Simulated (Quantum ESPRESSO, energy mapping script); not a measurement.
# CrPdO2: exchange couplings from total energies

How strongly do the moments of CrPdO2 couple under PBE+U (3.5 eV), QE, GBRV? The plan is to run several orders and fit a Heisenberg model.

Main program and level: Quantum ESPRESSO 7.5; PBE with U = 3.5 eV on Cr d, ortho-atomic projectors; plane waves, U on orthogonalised atomic orbitals unless named otherwise, collinear spin, no spin–orbit coupling.

Most raw output is cut from this account.

## (1) Starting point

Symmetry: R-3m, No. 166, trigonal system. Conventional cell: a = 2.944 Å, b = 2.944 Å, c = 18.058 Å, α = 90.00°, β = 90.00°, γ = 120.00°. Nearest to Cr lie 6 O at 1.97 Å. Nearest to Pd lie 2 O at 2.01 Å. Nearest to O lie 3 Cr at 1.97 Å and 1 Pd at 2.01 Å. Farther neighbours and most contacts between anions are not listed.

Coordinates:

```cif
data_structure
_symmetry_space_group_name_H-M 'P 1'
_symmetry_Int_Tables_number 1
_cell_length_a 6.2548
_cell_length_b 6.2548
_cell_length_c 6.2548
_cell_angle_alpha 27.224
_cell_angle_beta 27.224
_cell_angle_gamma 27.224
_cell_volume 45.18
loop_
_atom_site_label
_atom_site_type_symbol
_atom_site_fract_x
_atom_site_fract_y
_atom_site_fract_z
_atom_site_occupancy
Cr1 Cr 0.50000 0.50000 0.50000 1
Pd2 Pd 0.00000 0.00000 0.00000 1
O3 O 0.88867 0.88867 0.88867 1
O4 O 0.11133 0.11133 0.11133 1
```

The cell comes from a database of computed structures, and need not be the one that the compound takes in experiment.

A Hubbard U penalises fractional filling of the shell. It raises the cost of virtual hops to the neighbours, so couplings that rest on such hops usually weaken. These runs use Quantum ESPRESSO.

## (2) Which atoms carry moments

One run in the crystal's own cell, under PBE with U = 2.62 eV on Cr d, ortho-atomic projectors, Quantum ESPRESSO with GBRV potentials, shows which elements keep a moment. Transition or f elements with 0.3 μB or more enter the spin model; moments induced on other atoms do not.

The input, pw.in:

```
&control
  calculation = 'scf'
  prefix = 'pw'
  outdir = './tmp/'
  pseudo_dir = './pseudo/'
  verbosity = 'low'
/
&system
  ibrav = 0
  nat = 4
  ntyp = 3
  ecutwfc = 45
  ecutrho = 360
  nbnd = 34
  occupations = 'smearing'
  smearing = 'fd'
  degauss = 0.00367493
  nspin = 2
  starting_magnetization(1) = 0.2143
/
&electrons
  conv_thr = 1.0e-08
  electron_maxstep = 120
  mixing_beta = 0.3
  mixing_mode = 'plain'
/
ATOMIC_SPECIES
  Cr 51.9961 Cr.upf
  Pd 106.4200 Pd.upf
  O 15.9990 O.upf
CELL_PARAMETERS angstrom
  1.47205629 0.84989209 6.01939764
  -1.47205629 0.84989209 6.01939764
  0.00000000 -1.69978419 6.01939764
ATOMIC_POSITIONS crystal
  Cr 0.50000000 0.50000000 0.50000000
  Pd 0.00000000 0.00000000 0.00000000
  O 0.88867409 0.88867409 0.88867409
  O 0.11132591 0.11132591 0.11132591
K_POINTS automatic
  8 8 8 0 0 0
HUBBARD {ortho-atomic}
U Cr-3d 2.62
```

Command:

```
$ OMP_NUM_THREADS=1 mpirun -n 4 pw.x -nk 4 -in pw.in > pw.out
```

The job ended after 3.8 min (4 MPI ranks of Arm Neoverse V2, shared host; peak memory 0.75 GiB).

Spin moment in the sphere by atom:

```tsv
atom	spin moment in the sphere (μB)
Cr1	2.45
Pd2	-0.03
O3	-0.02
O4	-0.02
```

The run ends ferromagnetic; Cr carries the moments.

## (3) Parallel start in cell A (8 atoms)

Each cell gets its own parallel run on the same mesh, so that most of the mesh error cancels in the differences.

The potential files are GBRV's for PBE; pw.x takes the functional from them.

The input, pw.in:

```
&control
  calculation = 'scf'
  prefix = 'pw'
  outdir = './tmp/'
  pseudo_dir = './pseudo/'
  verbosity = 'low'
/
&system
  ibrav = 0
  nat = 8
  ntyp = 3
  ecutwfc = 45
  ecutrho = 360
  nbnd = 64
  occupations = 'smearing'
  smearing = 'fd'
  degauss = 0.00367493
  nspin = 2
  starting_magnetization(1) = 0.2143
/
&electrons
  conv_thr = 2.0e-08
  electron_maxstep = 120
  mixing_beta = 0.3
  mixing_mode = 'plain'
/
ATOMIC_SPECIES
  Cr 51.9961 Cr.upf
  Pd 106.4200 Pd.upf
  O 15.9990 O.upf
CELL_PARAMETERS angstrom
  -1.47205629 2.54967629 0.00000000
  -4.41616887 -2.54967629 0.00000000
  1.47205629 0.84989209 6.01939764
ATOMIC_POSITIONS crystal
  Cr 0.50000000 0.00000000 0.50000000
  Cr 0.00000000 0.50000000 0.50000000
  Pd 0.50000000 0.50000000 0.00000000
  Pd 0.00000000 0.00000000 0.00000000
  O 0.50000000 0.38867409 0.66602227
  O 0.00000000 0.88867409 0.66602227
  O 0.50000000 0.61132591 0.33397773
  O 0.00000000 0.11132591 0.33397773
K_POINTS automatic
  10 6 5 0 0 0
HUBBARD {ortho-atomic}
U Cr-3d 3.5
```

Wall time 5.3 min (4 MPI ranks); peak memory 1.4 GiB.

Spin moment in the sphere by atom:

```tsv
atom	spin moment in the sphere (μB)
Cr1	2.47
Cr2	2.47
Pd3	-0.02
Pd4	-0.02
O5	-0.03
O6	-0.03
O7	-0.03
O8	-0.03
```

The run ends ferromagnetic.

## (4) Run 2 (compensated +−; cell A, 8 atoms)

This order reverses 4 of the 6 neighbours at 2.94 Å and 4 of the 6 neighbours at 6.25 Å, counted for an average magnetic atom.

pw.in, as its differences from that of step 3:

```diff
@@ -10,6 +10,6 @@
   nat = 8
-  ntyp = 3
+  ntyp = 4
   ecutwfc = 45
   ecutrho = 360
-  nbnd = 64
+  nbnd = 61
   occupations = 'smearing'
@@ -19,2 +19,3 @@
   starting_magnetization(1) = 0.2143
+  starting_magnetization(2) = -0.2143
 /
@@ -27,3 +28,4 @@
 ATOMIC_SPECIES
-  Cr 51.9961 Cr.upf
+  Cr1 51.9961 Cr.upf
+  Cr2 51.9961 Cr.upf
   Pd 106.4200 Pd.upf
@@ -35,4 +37,4 @@
 ATOMIC_POSITIONS crystal
-  Cr 0.50000000 0.00000000 0.50000000
-  Cr 0.00000000 0.50000000 0.50000000
+  Cr1 0.50000000 0.00000000 0.50000000
+  Cr2 0.00000000 0.50000000 0.50000000
   Pd 0.50000000 0.50000000 0.00000000
@@ -46,2 +48,3 @@
 HUBBARD {ortho-atomic}
-U Cr-3d 3.5
+U Cr1-3d 3.5
+U Cr2-3d 3.5
```

It took 5.2 min on 4 MPI ranks; peak memory 1.4 GiB.

Spin moment in the sphere by atom:

```tsv
atom	spin moment in the sphere (μB)
Cr1	2.44
Cr2	-2.44
Pd3	-0.01
Pd4	0.01
O5	0.01
O6	-0.01
O7	0.01
O8	-0.01
```

The run ends antiferromagnetic, 7.81 meV a magnetic atom below the parallel order of its cell (energies taken at zero occupation width, not the printed F).

## (5) Parallel start in cell B (8 atoms)

A new cell needs its own zero of energy.

This run holds the same structure in another cell (α 105.8 → 97.8°, β 90.0 → 103.6°).

The input, pw.in:

```
&control
  calculation = 'scf'
  prefix = 'pw'
  outdir = './tmp/'
  pseudo_dir = './pseudo/'
  verbosity = 'low'
/
&system
  ibrav = 0
  nat = 8
  ntyp = 3
  ecutwfc = 45
  ecutrho = 360
  nbnd = 64
  occupations = 'smearing'
  smearing = 'fd'
  degauss = 0.00367493
  nspin = 2
  starting_magnetization(1) = 0.2143
/
&electrons
  conv_thr = 2.0e-08
  electron_maxstep = 120
  mixing_beta = 0.3
  mixing_mode = 'plain'
/
ATOMIC_SPECIES
  Cr 51.9961 Cr.upf
  Pd 106.4200 Pd.upf
  O 15.9990 O.upf
CELL_PARAMETERS angstrom
  -2.94411258 0.00000000 0.00000000
  0.00000000 5.09935257 0.00000000
  1.47205629 -0.84989209 -6.01939764
ATOMIC_POSITIONS crystal
  Cr 0.25000000 0.75000000 0.50000000
  Cr 0.75000000 0.25000000 0.50000000
  Pd 0.00000000 0.00000000 0.00000000
  Pd 0.50000000 0.50000000 0.00000000
  O 0.66698886 0.55566295 0.33397773
  O 0.16698886 0.05566296 0.33397773
  O 0.83301114 0.94433705 0.66602227
  O 0.33301114 0.44433704 0.66602227
K_POINTS automatic
  10 6 10 0 0 0
HUBBARD {ortho-atomic}
U Cr-3d 3.5
```

Run time: 8.8 min. Hardware: 4 MPI ranks; peak memory 1.9 GiB.

The run ends ferromagnetic. For each magnetic atom its energy differs from the parallel run of the first cell by 0.03 meV, an error that one common reference would have brought in.

## (6) Order 4: compensated +−, cell B of 8 atoms

This order reverses 4 of the 6 neighbours at 2.94 Å and 2 of the 6 neighbours at 6.25 Å, counted for an average magnetic atom.

pw.in, as its differences from that of step 5:

```diff
@@ -10,6 +10,6 @@
   nat = 8
-  ntyp = 3
+  ntyp = 4
   ecutwfc = 45
   ecutrho = 360
-  nbnd = 64
+  nbnd = 61
   occupations = 'smearing'
@@ -19,2 +19,3 @@
   starting_magnetization(1) = 0.2143
+  starting_magnetization(2) = -0.2143
 /
@@ -27,3 +28,4 @@
 ATOMIC_SPECIES
-  Cr 51.9961 Cr.upf
+  Cr1 51.9961 Cr.upf
+  Cr2 51.9961 Cr.upf
   Pd 106.4200 Pd.upf
@@ -35,4 +37,4 @@
 ATOMIC_POSITIONS crystal
-  Cr 0.25000000 0.75000000 0.50000000
-  Cr 0.75000000 0.25000000 0.50000000
+  Cr1 0.25000000 0.75000000 0.50000000
+  Cr2 0.75000000 0.25000000 0.50000000
   Pd 0.00000000 0.00000000 0.00000000
@@ -46,2 +48,3 @@
 HUBBARD {ortho-atomic}
-U Cr-3d 3.5
+U Cr1-3d 3.5
+U Cr2-3d 3.5
```

Elapsed: 9 min, on 4 MPI ranks; peak memory 1.9 GiB.

The run ends antiferromagnetic, 9.29 meV a magnetic atom below the parallel order of its cell (energies taken at zero occupation width, not the printed F).

## (7) Order 5: parallel, cell C of 8 atoms

This run holds the same structure in another cell (b 5.099 → 2.944 Å, c 6.255 → 12.158 Å, α 97.8 → 83.0°, β 103.6 → 83.0°, γ 90.0 → 60.0°).

The input, pw.in:

```
&control
  calculation = 'scf'
  prefix = 'pw'
  outdir = './tmp/'
  pseudo_dir = './pseudo/'
  verbosity = 'low'
/
&system
  ibrav = 0
  nat = 8
  ntyp = 3
  ecutwfc = 45
  ecutrho = 360
  nbnd = 64
  occupations = 'smearing'
  smearing = 'fd'
  degauss = 0.00367493
  nspin = 2
  starting_magnetization(1) = 0.2143
/
&electrons
  conv_thr = 2.0e-08
  electron_maxstep = 120
  mixing_beta = 0.3
  mixing_mode = 'plain'
/
ATOMIC_SPECIES
  Cr 51.9961 Cr.upf
  Pd 106.4200 Pd.upf
  O 15.9990 O.upf
CELL_PARAMETERS angstrom
  1.47205629 -2.54967629 0.00000000
  2.94411258 0.00000000 0.00000000
  1.47205629 -0.84989210 12.03879528
ATOMIC_POSITIONS crystal
  Cr 0.75000000 0.75000000 0.75000000
  Cr 0.25000000 0.25000000 0.25000000
  Pd 0.00000000 0.00000000 0.00000000
  Pd 0.50000000 0.50000000 0.50000000
  O 0.55566295 0.55566295 0.33301114
  O 0.05566296 0.05566296 0.83301114
  O 0.94433705 0.94433705 0.16698886
  O 0.44433704 0.44433704 0.66698886
K_POINTS automatic
  12 12 12 0 0 0
HUBBARD {ortho-atomic}
U Cr-3d 3.5
```

The job ended after 9.9 min (4 MPI ranks; peak memory 1.9 GiB; 39 min of CPU time).

The run ends ferromagnetic. For each magnetic atom its energy differs from the parallel run of the first cell by -0.56 meV, an error that one common reference would have brought in.

## (8) Order 6: compensated +−, cell C of 8 atoms

This order reverses 0 of the 6 neighbours at 2.94 Å and 6 of the 6 neighbours at 6.25 Å, counted for an average magnetic atom.

pw.in, as its differences from that of step 7:

```diff
@@ -10,6 +10,6 @@
   nat = 8
-  ntyp = 3
+  ntyp = 4
   ecutwfc = 45
   ecutrho = 360
-  nbnd = 64
+  nbnd = 61
   occupations = 'smearing'
@@ -19,2 +19,3 @@
   starting_magnetization(1) = 0.2143
+  starting_magnetization(2) = -0.2143
 /
@@ -27,3 +28,4 @@
 ATOMIC_SPECIES
-  Cr 51.9961 Cr.upf
+  Cr1 51.9961 Cr.upf
+  Cr2 51.9961 Cr.upf
   Pd 106.4200 Pd.upf
@@ -35,4 +37,4 @@
 ATOMIC_POSITIONS crystal
-  Cr 0.75000000 0.75000000 0.75000000
-  Cr 0.25000000 0.25000000 0.25000000
+  Cr1 0.75000000 0.75000000 0.75000000
+  Cr2 0.25000000 0.25000000 0.25000000
   Pd 0.00000000 0.00000000 0.00000000
@@ -46,2 +48,3 @@
 HUBBARD {ortho-atomic}
-U Cr-3d 3.5
+U Cr1-3d 3.5
+U Cr2-3d 3.5
```

Run time: 9.1 min. Hardware: 4 MPI ranks; peak memory 2 GiB; 37 min of CPU time.

The run ends antiferromagnetic, 3.22 meV a magnetic atom above the parallel order of its cell (energies taken at zero occupation width, not the printed F).

## (9) The fit

Each energy difference is a sum of couplings weighted by the pairs that the order reverses. A few near shells are fitted to the differences by least squares. Energies are those extrapolated to zero occupation width, not the free energies F.

The orders that converged (zero: parallel moments in the same cell):

```tsv
order	atoms	energy (meV a magnetic atom)	moments (μB)	moments kept as typed	opposed neighbours at 2.94, 6.25 Å
parallel in cell A	8	0.00	2.47	yes	0, 0
compensated +− in cell A	8	-7.81	2.44	yes	4, 4
parallel in cell B	8	0.00	2.47	yes	0, 0
compensated +− in cell B	8	-9.29	2.44	yes	4, 2
parallel in cell C	8	0.00	2.47	yes	0, 0
compensated +− in cell C	8	3.22	2.47	yes	0, 6
```

The Heisenberg fit (each pair counts twice, positive J is ferromagnetic):

```tsv
pair	distance (Å)	neighbours	J (meV)
Cr–Cr	2.94	6	-1.27
Cr–Cr	6.25	6	0.273
```

These orders cannot tell some unfitted shells from fitted ones: the value at 2.94 Å holds J(2.94) + J(5.10) + 2 J(7.79) and the value at 6.25 Å holds J(6.25) + 2 J(7.51); other unfitted shells add to the values wholly or in part. No temperature is drawn.

Adding the shell at 6.91 Å gives -1.3, 0.29 and -0.026 meV, an exact solve that tests nothing.

The script's first fit took in one more shell; these couplings were computed anew from the same energies.

## (10) Outcome

| Property | Result |
| --- | --- |
| lowest order tried | compensated +− in cell B |
| largest fitted value (a combination of shells), Cr–Cr at 2.94 Å | -1.27 meV |

Of the orders tried, CrPdO2 prefers the order “compensated +− in cell B” under PBE+U (3.5 eV), QE, GBRV, with 4 of 6 neighbours at 2.94 Å and 2 of 6 neighbours at 6.25 Å opposed. Orders that were not tried, spirals among them, may lie lower. The largest fitted value is -1.3 meV, at 2.94 Å. It is a combination of shells that these orders cannot split, so neither its size nor its sign can be laid on that pair alone. The orders also reverse pairs at 5.10 and 6.91 Å, which are not fitted, so the fitted values hold their part too. No fitted order reverses the pairs at 5.89 Å, so their coupling is unknown and is set to zero in the model. With 3 differences for 2 couplings the fit misses by 0.19 meV at most, a small part of the spread. Taking in the shell at 6.91 Å as well gives -1.3, 0.29 and -0.026 meV. The shorter fit, which has an equation to spare, is the one used. In the fitted orders moments change by up to 1.3 % against the parallel run of the same cell, so their size stays put. Every order is gapless on its mesh at this level. In a metal exchange reaches farther, and a short model of fixed moments is less apt; where the compound is in fact an insulator, these couplings come from a wrongly metallic state. With a near shell that the orders cannot separate, no temperature is given.

[Logs and program files are shortened in this print: banners, set-up blocks, solver, clock and traceback lines can be left out without a mark of their own.]

[Logs are printed without paths, hosts, clocks, repeated set-up lines and the standing remarks that a program may print on its own settings, such as how far it seeks lower states.]

[Hosts, paths, dates, database ids (printed as entryN), source tags and the programs' standing remarks are cut or masked in the printed files.]

[Where a cell is said to come from a database of computed structures, the database is the Materials Project.]
